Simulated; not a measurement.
# The vacancy V_O in AlBO3 (R-3c) at charge 0

How does the lattice of AlBO3 (R-3c) respond to V_O at charge 0, and which states lie at the filling edge? The model is a cell of 80 host atoms with 1 O taken out.

Main program and level: unnamed code; plane-wave PAW DFT, PBEsol; relaxation of all atoms of a supercell.

### Step 1. The structure

The cell holds 79 atoms: 16 Al, 16 B and 47 O. Its edges and angles: a = 10.516 Å, b = 10.516 Å, c = 10.516 Å, α = 50.4°, β = 50.4°, γ = 50.4°. It derives from AlBO3 (space group R-3c). Nearest the centre at fractional (0.625, 0.471, 0.279): B62 at 1.38 Å, Al42 at 1.93 Å, Al70 at 1.93 Å, O26 at 2.39 Å, O79 at 2.39 Å, O67 at 2.68 Å, O28 at 2.68 Å, O45 at 2.68 Å.

Coordinates:

```xyz
79
Lattice="4.4753 2.5838 9.1583 -4.4753 2.5838 9.1583 0.0000 -5.1676 9.1583" Properties=species:S:1:pos:R:3 pbc="T T T"
Al    0.0000    0.0000    0.0000
Al    0.0000    0.0000    6.8687
B     0.0000    0.0000    3.4343
B     0.0000    0.0000   10.3030
O    -1.5468    0.0953    8.0135
O     0.8559    1.2919    8.0135
O    -0.6909    1.3872    5.7239
O     1.5468   -0.0953    5.7239
O    -0.8559   -1.2919    5.7239
O     0.6909   -1.3872    8.0135
Al    0.0000   -2.5838    4.5791
Al    0.0000   -2.5838   11.4478
B     0.0000   -2.5838    8.0135
B     0.0000   -2.5838   14.8822
O    -1.5468   -2.4885   12.5926
O     0.8559   -1.2919   12.5926
O    -0.6909   -1.1966   10.3030
O     1.5468   -2.6791   10.3030
O    -0.8559   -3.8757   10.3030
O     0.6909   -3.9710   12.5926
Al   -2.2377    1.2919    4.5791
Al   -2.2377    1.2919   11.4478
B    -2.2377    1.2919    8.0135
B    -2.2377    1.2919   14.8822
O    -3.7845    1.3872   12.5926
O    -1.3817    2.5838   12.5926
O    -2.9285    2.6791   10.3030
O    -0.6909    1.1966   10.3030
O    -3.0936    0.0000   10.3030
O    -1.5468   -0.0953   12.5926
Al   -2.2377   -1.2919    9.1583
Al   -2.2377   -1.2919   16.0270
B    -2.2377   -1.2919   12.5926
B    -2.2377   -1.2919   19.4613
O    -3.7845   -1.1966   17.1717
O    -1.3817    0.0000   17.1717
O    -2.9285    0.0953   14.8822
O    -0.6909   -1.3872   14.8822
O    -3.0936   -2.5838   14.8822
O    -1.5468   -2.6791   17.1717
Al    2.2377    1.2919    4.5791
Al    2.2377    1.2919   11.4478
B     2.2377    1.2919    8.0135
B     2.2377    1.2919   14.8822
O     3.0936    2.5838   12.5926
O     1.5468    2.6791   10.3030
O     3.7845    1.1966   10.3030
O     1.3817    0.0000   10.3030
O     2.9285   -0.0953   12.5926
Al    2.2377   -1.2919    9.1583
Al    2.2377   -1.2919   16.0270
B     2.2377   -1.2919   12.5926
B     2.2377   -1.2919   19.4613
O     0.6909   -1.1966   17.1717
O     3.0936    0.0000   17.1717
O     1.5468    0.0953   14.8822
O     3.7845   -1.3872   14.8822
O     1.3817   -2.5838   14.8822
O     2.9285   -2.6791   17.1717
Al    0.0000    2.5838    9.1583
Al    0.0000    2.5838   16.0270
B     0.0000    2.5838   12.5926
B     0.0000    2.5838   19.4613
O    -1.5468    2.6791   17.1717
O     0.8559    3.8757   17.1717
O    -0.6909    3.9710   14.8822
O     1.5468    2.4885   14.8822
O    -0.8559    1.2919   14.8822
O     0.6909    1.1966   17.1717
Al    0.0000    0.0000   13.7374
Al    0.0000    0.0000   20.6061
B     0.0000    0.0000   17.1717
B     0.0000    0.0000   24.0404
O    -1.5468    0.0953   21.7509
O     0.8559    1.2919   21.7509
O    -0.6909    1.3872   19.4613
O     1.5468   -0.0953   19.4613
O    -0.8559   -1.2919   19.4613
O     0.6909   -1.3872   21.7509
```

Screening for the image-charge correction: ε∞ = (3.35, 3.35, 3.06), ε0 = (8.63, 8.63, 8.51), computed on the host (DFPT, PBEsol).

The cell's shortest repeat is 9.0 Å.

### Step 2. Relaxing the atoms, PBEsol

Each atom starts 0.05 Å or so off its site in a random direction: a symmetric start keeps its symmetry, and would miss off-centre moves and Jahn–Teller distortions. Forces are taken at one point at (¼, ¼, ¼).

Input file q0.relax/input.yaml:

```yaml
crystal:
  lattice:
    - [2.23765212, 1.29190906, 4.57913253]
    - [-2.23765212, 1.29190906, 4.57913253]
    - [0.0, -2.58381811, 4.57913253]
  atoms:
    - { symbol: Al, position: [0.0, 0.0, 0.0] }
    - { symbol: Al, position: [0.5, 0.5, 0.5] }
    - { symbol: B, position: [0.25, 0.25, 0.25] }
    - { symbol: B, position: [0.75, 0.75, 0.75] }
    - { symbol: O, position: [0.25, 0.941263, 0.558737] }
    - { symbol: O, position: [0.941263, 0.558737, 0.25] }
    - { symbol: O, position: [0.441263, 0.75, 0.058737] }
    - { symbol: O, position: [0.75, 0.058737, 0.441263] }
    - { symbol: O, position: [0.058737, 0.441263, 0.75] }
    - { symbol: O, position: [0.558737, 0.25, 0.941263] }
  supercell: [2, 2, 2]
  defects: [{ vacancy: 44 }]
basis:
  ecutwfc: 420
  xc_grid: 2
hamiltonian:
  xc: pbesol
kpoints:
  mp_grid: { grid: [1, 1, 1], shift: [0.25, 0.25, 0.25] }
scf:
  occupations: { method: fixed }
  max_iter: 100
output:
  forces: true
  charged_corrections:
    epsilon: [3.35, 3.35, 3.06]
    static_epsilon: [8.63, 8.63, 8.51]
    defect_position: [0.625, 0.471048, 0.278952]
relax:
  f_tol: 0.02
  max_steps: 60
  random_displacement: { amplitude: 0.05, seed: 7081 }
checkpoint:
  write: "../q0.relax.run"
  compress: false
  write_wavefunctions: true
  write_every: 100000
```

Command:

```sh
dft run input.yaml --threads 32 --pin off --max-ram 84787MiB --backend cuda --events-out ev --progress --plain --runs-dir out --max-vram 78GiB
```

Numbers of over 12 decimals in the logs are rounded to 6 here.

What it wrote:

```text
[... repeated set-up lines and file paths are left out, and long positions are rounded to six places ...]
Engine: dft, aarch64-unknown-linux-gnu
Pseudopotentials: kind: paw
Pseudopotential: Al, paw, valence charge 3, recommended cutoff 420 eV (normal), Al.paw
Pseudopotential: B, paw, valence charge 3, recommended cutoff 420 eV (normal), B.paw
Pseudopotential: O, paw, valence charge 6, recommended cutoff 420 eV (normal), O.paw
Functional definition: PBEsol
  exchange = pbesol_x
  correlation = pbesol_c
device memory: the entry about to start is reckoned to put 3.3 GiB on a device that reports 182.5 GiB free (of which the cap on the GPU budget leaves the run 78.0 GiB)
GPU FFT provider: cuFFT
GPU libraries: cuBLAS 13.8.1, cuFFT 12.4.0, cuSOLVER 12.3.2
GPU matrix products: emulated (plane waves: as basis.precision tells), large ones in fixed point in workspaces of 1.00 GiB
Crystal: 79 atoms, lattice volume = 635.403 Å³
Basis set: ecut = 420 eV, 12439 PW (Γ), exchange–correlation on 144×144×144 points (8 copies of the dense FFT grid, shifted against one another)
Bands: 268, of which v1, the nominal top of the filled ones, is band 189 counted from 1 (188 counted from 0)
Symmetry: 1 space group operations
k-points: 1
Non-local potential: Al, projectors of the file, l = 0: 2, l = 1: 2, l = 2: 1
Non-local potential: B, projectors of the file, l = 0: 2, l = 1: 2, l = 2: 1
Non-local potential: O, projectors of the file, l = 0: 2, l = 1: 2, l = 2: 1
PAW form: soft (Blöchl's): semilocal exchange-correlation on the pseudo side does not see the compensation charge
PAW frozen core: Al, regenerated for the run's functional, and the local potential with it (the file was generated under x = pbe(κ = 0.804, μ = 0.219515), c = pbe(β = 0.066725))
PAW frozen core: B, regenerated for the run's functional, and the local potential with it (the file was generated under x = pbe(κ = 0.804, μ = 0.219515), c = pbe(β = 0.066725))
PAW frozen core: O, regenerated for the run's functional, and the local potential with it (the file was generated under x = pbe(κ = 0.804, μ = 0.219515), c = pbe(β = 0.066725))
PAW one-centre angular grid: Al, 110 points (default); XC on 64 Gauss nodes
PAW one-centre angular grid: B, 110 points (default); XC on 64 Gauss nodes
PAW one-centre angular grid: O, 110 points (default); XC on 64 Gauss nodes
Initial density: superposition of atomic densities (neutral atoms: chi_scale 0, normalization atom), corrected by the library's trained network
Initial wavefunctions: pseudopotential atomic-orbital guess
GPU buffer pool allocated for 373248 grid points (all kernels)
GPU transforms: local potential and band sums: pruned to the plane-wave sphere, on 72×72×72
Functional: x = pbesol(κ = 0.804, μ = 0.123457), c = pbesol(β = 0.046)
SCF iter   1: F=—  HF=-37288.459285 eV  |Δ(HF+E_count)|=         —  Δρ=1.46e-2  dr2=1.22e0  Hψ=862
preconditioner: auto → Resta (q_TF=auto, 2.502 Å⁻¹)  ε∞=3.6  [insulator: Δε(μ)=3.733 eV  Ē_g=17.604 eV  n_scr=180 (ndim 8)  ℏωp=28.6 eV  f_vac=0.000  ε∞_Penn≈3.6]
SCF iter   2: F=—  HF=-37288.093529 eV  |Δ(HF+E_count)|=   3.66e-1  Δρ=2.72e-3  dr2=8.70e-2  Hψ=420
SCF iter   3: F=—  HF=-37288.074967 eV  |Δ(HF+E_count)|=   1.86e-2  Δρ=1.46e-3  dr2=2.39e-2  Hψ=344
SCF iter   4: F=—  HF=-37288.066844 eV  |Δ(HF+E_count)|=   8.12e-3  Δρ=3.18e-4  dr2=6.61e-4  Hψ=450
SCF iter   5: F=—  HF=-37288.068406 eV  |Δ(HF+E_count)|=   1.56e-3  Δρ=2.25e-4  dr2=2.30e-4  Hψ=386
SCF iter   6: F=-37288.068346 eV  HF=-37288.068347 eV  |Δ(HF+E_count)|=   5.87e-5  Δρ=3.94e-5  dr2=7.01e-6  Hψ=909
SCF 1 converged in 6 iterations: F = -37288.068346 eV  dr2 = 7.01e-6
  greatest PAW one-centre occupation: 0.865 electrons in one spin orbital (limit 2), on the O atom at site 19 (counted from 0), in its partial waves of l = 0
relax step   1: F+E_penalty+E_count = -37288.06834580 eV  Δ(F+E_penalty+E_count) = +0.000e0 eV  max|allowed force component| = 3.551e0 eV/Å  Δτ_max = 0.0000 Å  (6 SCF iters, dr2 threshold 1.00e-5 eV, accepted)
[... the SCF cycles and remarks between the steps are left out from here to the last step ...]
relax step   2: F+E_penalty+E_count = -37289.81440188 eV  Δ(F+E_penalty+E_count) = -1.746e0 eV  max|allowed force component| = 1.900e0 eV/Å  Δτ_max = 0.0747 Å  (5 SCF iters, dr2 threshold 1.00e-4 eV, accepted)
relax step   3: F+E_penalty+E_count = -37290.45934943 eV  Δ(F+E_penalty+E_count) = -6.449e-1 eV  max|allowed force component| = 1.174e-1 eV/Å  Δτ_max = 0.0532 Å  (5 SCF iters, dr2 threshold 1.00e-4 eV, accepted)
relax step   4: F+E_penalty+E_count = -37290.47103233 eV  Δ(F+E_penalty+E_count) = -1.168e-2 eV  max|allowed force component| = 3.717e-2 eV/Å  Δτ_max = 0.0144 Å  (6 SCF iters, dr2 threshold 8.62e-7 eV, accepted)
SCF iter   1: F=—  HF=-37290.470342 eV  |Δ(HF+E_count)|=         —  Δρ=4.05e-4  dr2=7.08e-4  Hψ=525
SCF iter   2: F=—  HF=-37290.470186 eV  |Δ(HF+E_count)|=   1.56e-4  Δρ=2.10e-4  dr2=1.73e-4  Hψ=277
SCF iter   3: F=—  HF=-37290.470152 eV  |Δ(HF+E_count)|=   3.42e-5  Δρ=5.53e-5  dr2=1.31e-5  Hψ=341
SCF iter   4: F=—  HF=-37290.471894 eV  |Δ(HF+E_count)|=   1.74e-3  Δρ=1.61e-5  dr2=1.17e-6  Hψ=376
SCF iter   5: F=-37290.471894 eV  HF=-37290.471894 eV  |Δ(HF+E_count)|=   9.56e-8  Δρ=3.61e-6  dr2=7.24e-8  Hψ=834
SCF 5 converged in 5 iterations: F = -37290.471894 eV  dr2 = 7.24e-8
relax step   5: F+E_penalty+E_count = -37290.47189357 eV  Δ(F+E_penalty+E_count) = -8.612e-4 eV  max|allowed force component| = 8.615e-3 eV/Å  Δτ_max = 0.0044 Å  (5 SCF iters, accepted)
NSCF: frozen V_eff on 1 k-points
the band table was solved once a step of the walk had ended and its energy, with any forces and stress, was formed, with the checks that follow a solve (1643 applications of the Hamiltonian). They found nothing against the state; [...]
SCF converged after 5 iterations
Free energy (F): -37290.471894 eV
Harris-Foulkes:  -37290.471894 eV  (|F-HF|=2.51e-8)
Internal energy: -37290.471894 eV  (E = F + TS)
E sigma→0 (E₀):  -37290.471894 eV
Fermi energy:    8.581810 eV
--- Per-component energies (eV) ---
  E_band       = -64.875533
  E_kinetic    = 9552.003152
  E_local      = -16566.391807  (includes V_loc(G=0)·N_el)
  E_nonlocal   = 2611.632173
  E_hartree    = 5835.203966
  E_xc         = -4593.582590
  E_vxc        = -5509.083167  (∫ρ·V_xc dr)
  E_paw        = -15680.870291  (= ΣΔE_a)
  E_vpaw       = -1823.561203  (= ΣTr[D̂ρ^β])
  E_aug_tail   = 0.119730  (compensation charges beyond the density's cutoff)
  E_ewald      = -18450.786357
  E_core_change = 2.200131  (= ΣΔE_core)
  E_smearing   = -0.000000  (= −TS)
  E_closure    = 0.000000  (closes the sum)
  Σ components = -37290.471894   (vs F -37290.471894, Δ=0.00e0)
--- Forces (eV/Å), atoms counted from 1 ---
  atom   1  Al    -0.00087217     0.00089537     0.00073966
  atom   2  Al    -0.00168924    -0.00099945     0.00045946
  [... 4 atoms left out ...]
  [... 73 more lines of this table ...]
  max |Σ_I F_I| component: 7.36e-5 eV/Å
--- Band table (eV) ---
  k-point 0: bands = ["-13.2054", "-12.8153", "-12.2286", "-12.2090", "-12.1987", "-12.1873", "-12.1762", "-12.1468", "-12.0375", [... rest cut ...]
--- Relaxed structure (5 steps of the walk, 5 accepted, 0 SCFs on fresh bases) ---
  F+E_penalty+E_count = -37290.47189357 eV   max|allowed force component| = 8.615e-3 eV/Å
  atoms:
    - { symbol: Al, position: [-0.000690, 0.000562, -0.000429] }
    - { symbol: Al, position: [0.249804, 0.250756, 0.248414] }
    [... 4 atoms left out ...]
  [... 73 more lines of this table ...]
```

It took 3.3 s on 1 × NVIDIA GB200 with 32 threads of Arm Neoverse V2, shared host; peak memory 1.4 GiB.

The steps of the relaxation:

| step | energy less that of the first step (eV) | largest force component (eV/Å) |
| --- | --- | --- |
| 1 | 0.0000 | 3.5510 |
| 2 | -1.7461 | 1.9001 |
| 3 | -2.3910 | 0.1174 |
| 4 | -2.4027 | 0.0372 |
| 5 | -2.4035 | 0.0086 |

The atoms that moved most (Å, from the sites as typed, ahead of the random displacement, the mean shift of all atoms taken out):

```
atom      dx      dy      dz  length
 B62   0.079  -0.136   0.000   0.157
 O26   0.057  -0.044  -0.009   0.073
 O79   0.009  -0.071   0.010   0.072
Al42  -0.034   0.030  -0.002   0.045
Al70  -0.010   0.044   0.002   0.045
 O49  -0.023   0.022   0.007   0.033
 O16  -0.008   0.031  -0.007   0.032
Al41   0.025  -0.012  -0.011   0.030
```

The largest force component ends at 0.0086 eV/Å, within the tolerance of 0.02 eV/Å. The energy fell by 2.40 eV, counted from the randomly displaced start.

The atoms nearest to the centre after the run:

```csv
atom,distance (Å)
B62,1.229
Al70,1.895
Al42,1.901
O79,2.325
O26,2.326
O49,2.649
O16,2.651
O67,2.664
O28,2.678
O45,2.679
O30,2.682
```

### Step 3. Results

```yaml
charge: 0
total_moment: none, the run has no spin polarisation
energy_gained_in_the_first_finished_relaxation_of_this_state_as_set_up: 2.40 eV, from the randomly displaced start
largest_displacement_from_the_ideal_sites: 0.16 Å
atoms_nearest_to_the_centre: B 1.23, Al 1.90, Al 1.90, O 2.32, O 2.33, O 2.65, O 2.65, O 2.66, O 2.68, O 2.68, O 2.68 Å
```

**Reading.** At charge 0 the cell relaxes by 2.40 eV from its start (a figure that depends in part on that start) in its first finished relaxation; after the last one (PBEsol) atoms stand up to 0.16 Å from the ideal sites. The energy fell by 2.404 eV from the randomly displaced start; against the sites as typed, B62 ends farthest off, by 0.16 Å, once the mean shift is taken out. The character of the states at the filling edge was not obtained, because no run with that analysis finished for this charge. What this leaves open: one k-point off the zone centre stands for the whole zone; the images are only 9.0 Å apart; PBEsol makes the gap too small and tends to spread out bound carriers.

[Logs are printed without paths, hosts, clocks, repeated set-up lines and the standing remarks that a program may print on its own settings, such as how far it seeks lower states.]

[Hosts, paths, dates, database ids (printed as entryN), source tags and the programs' standing remarks are cut or masked in the printed files.]

[A defect's name tells the site on which it was built; relaxed atoms can leave that site.]

[For some hosts the program warned that the k-mesh of the response run may be too coarse for force constants and the static dielectric constant; such warnings are not shown here.]
